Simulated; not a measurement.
# Collinear magnetic orders of MnAs

A self-consistent run ends on one state, which hangs on the start. Several orders of MnAs are therefore started and their energies compared.

Calculated with an electronic-structure code; PBEsol; plane-wave spin-polarised DFT, collinear, default PAW files, self-consistent single point.

**Measured values to reproduce.**

“Tunable Second-Order Structural Transition in As-Deficient MnAs” (2024, arxiv:2408.07781) quotes from earlier work for MnAs, hexagonal NiAs-type (stoichiometric single crystal from earlier work, 0 K): moment (saturation moment per Mn at 0 K, earlier single crystal) 3.4 ± 0.03 μB [literature value quoted from ref. [15]; 0 K value is necessarily extrapolated].

The database entry behind the starting cell differs from later determinations by our own check (0.1 to 0.3 % short, probably kX units), so it need not match the best structure at ambient conditions.

## 1. Set-up

Symmetry: P6_3/mmc, No. 194, hexagonal system. The conventional cell has a = 3.710 Å, b = 3.710 Å, c = 5.691 Å, α = 90.00°, β = 90.00°, γ = 120.00°. Nearest to Mn lie 6 As at 2.57 Å and 2 Mn at 2.85 Å. Nearest to As lie 6 Mn at 2.57 Å. Farther neighbours are not listed.

## 2. Start 1: ferro ++

A self-consistent run from these starting moments shows which magnetic state they lead to.

All moments start parallel, the simplest order.

input.yaml reads:

```yaml
crystal:
  lattice:
    - [3.71, 0.0, 0.0]
    - [-1.855, 3.212954248, 0.0]
    - [0.0, 0.0, 5.691]
  atoms:
    - { symbol: Mn, position: [0.0, 0.0, 0.0], spin: 3.5 }
    - { symbol: Mn, position: [0.0, 0.0, 0.5], spin: 3.5 }
    - { symbol: As, position: [0.3333333333, 0.6666666667, 0.25] }
    - { symbol: As, position: [0.6666666667, 0.3333333333, 0.75] }
magnetization:
  spin_polarized: true
kpoints:
  mp_grid: { grid: [12, 12, 8] }
hamiltonian:
  xc: pbesol
scf:
  occupations: { method: fermi_dirac, width: 0.1 }
  lower_state_search: "off"
checkpoint:
  write: ground.run
  compress: false
  write_wavefunctions: false
  write_every: 100000
```

Command:

```
dft run input.yaml --threads 2 --pin off --max-ram 5120MiB --backend cpu --events-out ev --progress --plain --runs-dir out
```

Numbers of over 12 decimals in the logs are rounded to 6 here.

The log of the run:

```text
Engine: dft, aarch64-unknown-linux-gnu
Pseudopotentials: kind: paw
Pseudopotential: Mn, paw, valence charge 15, recommended cutoff 420 eV (normal), Mn.paw
Pseudopotential: As, paw, valence charge 15, recommended cutoff 420 eV (normal), As.paw
Functional definition: PBEsol
  exchange = pbesol_x
  correlation = pbesol_c
Crystal: 4 atoms, lattice volume = 67.837 Å³
Basis set: ecut = 420 eV, 1339 PW (Γ)
Bands: 41, of which v1, the nominal top of the filled ones, is band 30 counted from 1 (29 counted from 0)
Symmetry: 24 space group operations
Space group: P63/mmc (ITA 194), of the structure as read, at distance tolerance 4.1e-5 Å
Magnetic group: BNS 194.263 (UNI 1493), of the structure as read, at distance tolerance 4.1e-5 Å
k-points: 95 of 1152
Non-local potential: Mn, projectors of the file, l = 0: 3, l = 1: 2, l = 2: 3, l = 3: 1
Non-local potential: As, projectors of the file, l = 0: 2, l = 1: 2, l = 2: 3, l = 3: 1
PAW form: soft (Blöchl's): semilocal exchange-correlation on the pseudo side does not see the compensation charge
PAW frozen core: Mn, regenerated for the run's functional, and the local potential with it (the file was generated under x = pbe(κ = 0.804, μ = 0.219515), c = pbe(β = 0.066725))
PAW frozen core: As, regenerated for the run's functional, and the local potential with it (the file was generated under x = pbe(κ = 0.804, μ = 0.219515), c = pbe(β = 0.066725))
PAW one-centre angular grid: Mn, 590 points (default); XC on 64 Gauss nodes
PAW one-centre angular grid: As, 590 points (default); XC on 64 Gauss nodes
Initial density: superposition of atomic densities (chi_scale 0.1, normalization cell)
Starting moments: Σ|m| = 7 μB on 2 of 4 sites
Initial wavefunctions: pseudopotential atomic-orbital guess
Functional: x = pbesol(κ = 0.804, μ = 0.123457), c = pbesol(β = 0.046)
iter 1 solved again at ethr=2.57e-3 eV; its pass at ethr=3.10e-3 eV (dr2=1.54e0 eV) is discarded
SCF iter   1: F=—  HF=-17364.340941 eV  |F-HF|=—  |Δ(HF+E_count)|=         —  Δρ=2.77e-2 (↑2.08e-2 ↓2.77e-2)  dr2=1.55e0  dr2_m=9.68e-2  M=6.068 μB ∫|m|=6.708 μB  β_m=0.30  ethr=2.57e-3  ⟨swp⟩=1.1  Hψ=34882  notcnv=0
Mixer restart at iter 1: flushing history
preconditioner: auto → Kerker (q_TF=auto, 2.673 Å⁻¹)  [metal: Δε(μ)=0.025 eV  Ē_g=8.319 eV  σ=0.100 eV  W_gap=0.06  n_scr=22 (ndim 8)  ℏωp=22.1 eV  f_vac=0.000  D(μ)=2.70/eV (n_scr^D=22)]
spin=Collinear: Kerker preconditioning applied to the charge; magnetization (m = ρ↑ − ρ↓) channel mixes plain (no charge-response kernel on spin).
spin-set hold released at iteration 1 (the charge has settled, or the pull on large starting moments outlasts its swing): the magnetisation degrees of freedom join the quasi-Newton model from the next iteration; the mixer history was flushed
SCF iter   2: F=—  HF=-17364.229361 eV  |F-HF|=—  |Δ(HF+E_count)|=   1.12e-1  Δρ=1.42e-2 (↑1.29e-2 ↓1.42e-2)  dr2=3.29e-1  dr2_m=4.92e-2  M=6.158 μB ∫|m|=6.795 μB  β_m=0.38  ethr=2.57e-3  ⟨swp⟩=2.0  Hψ=9543  notcnv=0
SCF iter   3: F=—  HF=-17364.220041 eV  |F-HF|=—  |Δ(HF+E_count)|=   9.32e-3  Δρ=9.26e-3 (↑7.83e-3 ↓9.26e-3)  dr2=1.86e-1  dr2_m=1.58e-2  M=6.140 μB ∫|m|=6.817 μB  β_m=0.52  ethr=5.48e-4  ⟨swp⟩=2.0  Hψ=10575  notcnv=0  defer=232
SCF iter   4: F=—  HF=-17364.195862 eV  |F-HF|=—  |Δ(HF+E_count)|=   2.42e-2  Δρ=2.77e-3 (↑2.05e-3 ↓2.77e-3)  dr2=1.44e-2  dr2_m=8.80e-4  M=6.153 μB ∫|m|=6.877 μB  β_m=0.76  ethr=3.10e-4  ⟨swp⟩=2.0  Hψ=11307  notcnv=0  defer=234
SCF iter   5: F=—  HF=-17364.194037 eV  |F-HF|=—  |Δ(HF+E_count)|=   1.83e-3  Δρ=6.92e-4 (↑6.92e-4 ↓6.27e-4)  dr2=8.93e-4  dr2_m=1.29e-4  M=6.169 μB ∫|m|=6.892 μB  β_m=0.73  ethr=2.40e-5  ⟨swp⟩=2.2  Hψ=10356  notcnv=0  defer=230
SCF iter   6: F=—  HF=-17364.193974 eV  |F-HF|=—  |Δ(HF+E_count)|=   6.29e-5  Δρ=4.93e-4 (↑4.93e-4 ↓2.50e-4)  dr2=3.83e-4  dr2_m=1.67e-5  M=6.171 μB ∫|m|=6.894 μB  β_m=0.86  ethr=1.49e-6  ⟨swp⟩=2.0  Hψ=11476  notcnv=0  defer=230
SCF iter   7: F=—  HF=-17364.193982 eV  |F-HF|=—  |Δ(HF+E_count)|=   8.53e-6  Δρ=2.34e-4 (↑2.34e-4 ↓1.49e-4)  dr2=8.79e-5  dr2_m=1.57e-6  M=6.174 μB ∫|m|=6.898 μB  β_m=0.84  ethr=6.39e-7  ⟨swp⟩=2.0  Hψ=9672  notcnv=0  defer=230
SCF iter   8: F=—  HF=-17364.193970 eV  |F-HF|=—  |Δ(HF+E_count)|=   1.27e-5  Δρ=5.53e-5 (↑5.53e-5 ↓3.45e-5)  dr2=4.34e-6  dr2_m=1.52e-7  M=6.175 μB ∫|m|=6.899 μB  β_m=0.92  ethr=1.47e-7  ⟨swp⟩=2.0  Hψ=11563  notcnv=0  defer=230
SCF iter   9: F=—  HF=-17364.193970 eV  |F-HF|=—  |Δ(HF+E_count)|=   3.16e-7  Δρ=2.28e-5 (↑2.28e-5 ↓1.32e-5)  dr2=7.63e-7  dr2_m=1.95e-8  M=6.175 μB ∫|m|=6.898 μB  β_m=0.96  ethr=7.24e-9  ⟨swp⟩=1.1  Hψ=7996  notcnv=0  defer=230
SCF iter  10: F=—  HF=-17364.193970 eV  |F-HF|=—  |Δ(HF+E_count)|=   4.08e-8  Δρ=8.21e-6 (↑4.72e-6 ↓8.21e-6)  dr2=1.15e-7  dr2_m=2.80e-9  M=6.174 μB ∫|m|=6.898 μB  β_m=0.98  ethr=1.27e-9  ⟨swp⟩=2.1  Hψ=9581  notcnv=0  defer=230
SCF iter  11: F=-17364.193970 eV  HF=-17364.193970 eV  |F-HF|=2.67e-9  |Δ(HF+E_count)|=   1.09e-8  Δρ=1.94e-6 (↑9.27e-7 ↓1.94e-6)  dr2=4.82e-9  dr2_m=5.83e-10  M=6.174 μB ∫|m|=6.898 μB  ethr=1.67e-10  ⟨swp⟩=2.0  Hψ=14282  notcnv=0
SCF 1 converged in 11 iterations: F = -17364.193970 eV  dr2 = 4.82e-9
  greatest PAW one-centre occupation: 1.002 electrons in one spin orbital (limit 2), on the Mn atom at site 1 (counted from 0), in its partial waves of l = 1
SCF converged after 11 iterations
Magnetization: 6.1743 μB (33.0871 up, 26.9129 down)
Absolute magnetization: 6.8956 μB (∫|ρ↑−ρ↓|, with the PAW one-centre terms)
Spin contamination: 0.2425 ħ² per cell (⟨S²⟩ above its minimum at these occupations)
Per-site moments (μB) at R_I (Å): [(3.096609, 1.060715), (3.096609, 1.060715), (-0.120452, 1.060715), (-0.120452, 1.060715)]
Free energy (F): -17364.193970 eV
Harris-Foulkes:  -17364.193970 eV  (|F-HF|=2.67e-9)
Internal energy: -17364.104962 eV  (E = F + TS)
E sigma→0 (E₀):  -17364.149466 eV
Entropy (-TS):   -0.089008 eV (-22.252 meV/atom)
Fermi energy:    13.114060 eV
--- Per-component energies (eV) ---
  E_band       = -921.272554
  E_kinetic    = 812.981652
  E_local      = -7134.871113  (includes V_loc(G=0)·N_el)
  E_nonlocal   = -840.670819
  E_hartree    = 3416.056762
  E_xc         = -381.107009
  E_vxc        = -446.096666  (∫ρ·V_xc dr)
  E_paw        = -6134.009725  (= ΣΔE_a)
  E_vpaw       = -144.726696  (= ΣTr[D̂ρ^β])
  E_aug_tail   = -0.000007  (compensation charges beyond the density's cutoff)
  E_ewald      = -7104.756863
  E_core_change = 2.272158  (= ΣΔE_core)
  E_smearing   = -0.089008  (= −TS)
  E_closure    = -0.000000  (closes the sum)
  Σ components = -17364.193970   (vs F -17364.193970, Δ=0.00e0)
```

It took 12 s on 2 threads of Arm Neoverse V2, shared host; peak memory 0.58 GiB; 24 s of CPU time.

Reading the cycles: dr2 is the Hartree energy of the density residual (eV), the measure of convergence; HF is the Harris–Foulkes estimate of the energy, which meets the free energy F at convergence.

Site moment by atom:

```csv
atom,site moment (μB)
Mn1,3.10
Mn2,3.10
As3,-0.12
As4,-0.12
```

The run ends ferromagnetic, with moments up to 3.10 μB.

## 3. Start 2: antiferro +−

Opposed moments come next; the k mesh has the same density, so that energies compare.

Changes to input.yaml since step 2:

```diff
@@ -7,3 +7,3 @@
     - { symbol: Mn, position: [0.0, 0.0, 0.0], spin: 3.5 }
-    - { symbol: Mn, position: [0.0, 0.0, 0.5], spin: 3.5 }
+    - { symbol: Mn, position: [0.0, 0.0, 0.5], spin: -3.5 }
     - { symbol: As, position: [0.3333333333, 0.6666666667, 0.25] }
```

The log of the run:

```text
[...]
Crystal: 4 atoms, lattice volume = 67.837 Å³
Basis set: ecut = 420 eV, 1339 PW (Γ)
Bands: 41, of which v1, the nominal top of the filled ones, is band 30 counted from 1 (29 counted from 0)
Symmetry: 12 space group operations
[...]
k-points: 131 of 1152
[...]
Starting moments: Σ|m| = 7 μB on 2 of 4 sites
Starting magnetic order: altermagnet, g-wave, bulk spin-momentum locking; spin-degenerate planes through Γ normal to [0 0 1], [1 -1 0], [1 2 0], [2 1 0] of the run's lattice
[...]
SCF iter  13: F=-17364.071883 eV  HF=-17364.071883 eV  |F-HF|=5.75e-10  |Δ(HF+E_count)|=  6.26e-10  Δρ=4.90e-7 (↑4.30e-7 ↓4.90e-7)  dr2=5.67e-10  dr2_m=6.59e-12  M=0.000 μB ∫|m|=6.442 μB  ethr=1.96e-11  ⟨swp⟩=1.0  Hψ=22683  notcnv=0
SCF 1 converged in 13 iterations: F = -17364.071883 eV  dr2 = 5.67e-10
[...]
SCF converged after 13 iterations
an eigenvalue changed by more than its tolerance at an iteration that met the thresholds in force, so the SCF went on 1 time: the last check found none over its tolerance
Magnetization: 0.0000 μB (30.0000 up, 30.0000 down)
Absolute magnetization: 6.4459 μB (∫|ρ↑−ρ↓|, with the PAW one-centre terms)
[...]
Per-site moments (μB) at R_I (Å): [(2.946244, 1.060715), (-2.946244, 1.060715), (-2.0247718808041687e-7, 1.060715), (-2.0247718805425817e-7, 1.060715)]
Free energy (F): -17364.071883 eV
[...]
Internal energy: -17363.951895 eV  (E = F + TS)
E sigma→0 (E₀):  -17364.011889 eV
Entropy (-TS):   -0.119987 eV (-29.997 meV/atom)
Fermi energy:    12.960532 eV
[...]
```

Wall time 21 s (2 threads); peak memory 0.71 GiB.

Site moment by atom:

| atom | site moment (μB) |
| --- | --- |
| Mn1 | 2.95 |
| Mn2 | -2.95 |
| As3 | 0.00 |
| As4 | 0.00 |

The run ends antiferromagnetic, with moments up to 2.95 μB, 30.5 meV an atom above the first run in free energy.

## 4. Order 3, typed as antiferro q=(0,1/2,0) +−+−

Wavevectors q are in fractions of the reciprocal vectors of the first cell as typed.

The cell is doubled to 8 atoms to hold this order.

input.yaml, the sections that differ from step 3:

```yaml
crystal:
  lattice:
    - [3.71, 0.0, 0.0]
    - [-3.71, 6.425908496, 0.0]
    - [0.0, 0.0, 5.691]
  atoms:
    - { symbol: Mn, position: [0.0, 0.0, 0.0], spin: 3.5 }
    - { symbol: Mn, position: [0.0, 0.5, 0.0], spin: -3.5 }
    - { symbol: Mn, position: [0.0, 0.0, 0.5], spin: 3.5 }
    - { symbol: Mn, position: [0.0, 0.5, 0.5], spin: -3.5 }
    - { symbol: As, position: [0.3333333333, 0.3333333334, 0.25] }
    - { symbol: As, position: [0.3333333333, 0.8333333333, 0.25] }
    - { symbol: As, position: [0.6666666667, 0.1666666666, 0.75] }
    - { symbol: As, position: [0.6666666667, 0.6666666666, 0.75] }
kpoints:
  mp_grid: { grid: [12, 6, 8] }
# magnetization, hamiltonian, scf, checkpoint: as in step 3
```

The log of the run:

```text
[...]
Crystal: 8 atoms, lattice volume = 135.674 Å³
Basis set: ecut = 420 eV, 2675 PW (Γ)
Bands: 81, of which v1, the nominal top of the filled ones, is band 60 counted from 1 (59 counted from 0)
Symmetry: 8 space group operations
[...]
k-points: 125 of 576
[...]
Starting moments: Σ|m| = 14 μB on 4 of 8 sites
[...]
Per-site moments (μB) at R_I (Å): [(2.955644, 1.060715), (-2.955647, 1.060715), (2.955644, 1.060715), (-2.955647, 1.060715), (0.021289, 1.060715), (-0.021288, 1.060715), (-0.021288, 1.060715), (0.021289, 1.060715)]
Free energy (F): -34728.121172 eV
[...]
Internal energy: -34727.927878 eV  (E = F + TS)
E sigma→0 (E₀):  -34728.024525 eV
Entropy (-TS):   -0.193295 eV (-24.162 meV/atom)
Fermi energy:    12.996356 eV
[...]
[key lines of the parts left out:]
SCF converged after 12 iterations
Magnetization: -0.0000 μB (60.0000 up, 60.0000 down)
```

Wall time 1.7 min (2 threads); peak memory 1.7 GiB.

Site moment by atom:

```csv
atom,site moment (μB)
Mn1,2.96
Mn2,-2.96
Mn3,2.96
Mn4,-2.96
As5,0.02
As6,-0.02
As7,-0.02
As8,0.02
```

The run ends antiferromagnetic, with moments up to 2.96 μB, 33.3 meV an atom above the first run in free energy.

## 5. Order 4, typed as antiferro q=(0,1/2,1/2) +−+−

The density is converged from the given moments; the state reached depends on that start.

This order needs a doubled cell of 8 atoms.

This run holds the same structure in another cell (c 5.691 → 6.793 Å, α 90.0 → 56.9°, β 90.0 → 105.8°).

input.yaml, the sections that differ from step 4:

```yaml
crystal:
  lattice:
    - [3.71, 0.0, 0.0]
    - [-3.71, 6.425908496, 0.0]
    - [-1.855, 3.212954248, 5.691]
  atoms:
    - { symbol: Mn, position: [0.0, 0.0, 0.0], spin: 3.5 }
    - { symbol: Mn, position: [0.0, 0.5, 0.0], spin: -3.5 }
    - { symbol: Mn, position: [0.0, 0.75, 0.5], spin: 3.5 }
    - { symbol: Mn, position: [0.0, 0.25, 0.5], spin: -3.5 }
    - { symbol: As, position: [0.3333333333, 0.2083333333, 0.25] }
    - { symbol: As, position: [0.3333333333, 0.7083333333, 0.25] }
    - { symbol: As, position: [0.6666666667, 0.7916666666, 0.75] }
    - { symbol: As, position: [0.6666666667, 0.2916666666, 0.75] }
kpoints:
  mp_grid: { grid: [11, 11, 11] }
# magnetization, hamiltonian, scf, checkpoint: as in step 4
```

The log of the run:

```text
[...]
Crystal: 8 atoms, lattice volume = 135.674 Å³
Basis set: ecut = 420 eV, 2663 PW (Γ)
Bands: 81, of which v1, the nominal top of the filled ones, is band 60 counted from 1 (59 counted from 0)
Symmetry: 4 space group operations
[...]
k-points: 216 of 1331 (time reversal used)
[...]
Starting moments: Σ|m| = 14 μB on 4 of 8 sites
[...]
Per-site moments (μB) at R_I (Å): [(3.023168, 1.060715), (-3.023168, 1.060715), (3.023168, 1.060715), (-3.023168, 1.060715), (0.032062, 1.060715), (-0.032062, 1.060715), (-2.548579452459068e-16, 1.060715), (3.487479121034014e-16, 1.060715)]
Free energy (F): -34728.023018 eV
[...]
Internal energy: -34727.823393 eV  (E = F + TS)
E sigma→0 (E₀):  -34727.923205 eV
Entropy (-TS):   -0.199625 eV (-24.953 meV/atom)
Fermi energy:    13.044630 eV
[...]
[key lines of the parts left out:]
SCF converged after 11 iterations
Magnetization: 0.0000 μB (60.0000 up, 60.0000 down)
```

Elapsed: 2.2 min, on 2 threads; peak memory 2.4 GiB.

The run ends antiferromagnetic, with moments up to 3.02 μB, 45.6 meV an atom above the first run in free energy.

(Continued in part 2 of 2.)

[Logs and program files are shortened in this print: banners, set-up blocks, solver, clock and traceback lines can be left out without a mark of their own.]

[Logs are printed without paths, hosts, clocks, repeated set-up lines and the standing remarks that a program may print on its own settings, such as how far it seeks lower states.]

[Hosts, paths, dates, database ids (printed as entryN), source tags and the programs' standing remarks are cut or masked in the printed files.]

[Where a cell is said to come from a database of computed structures, the database is the Materials Project.]
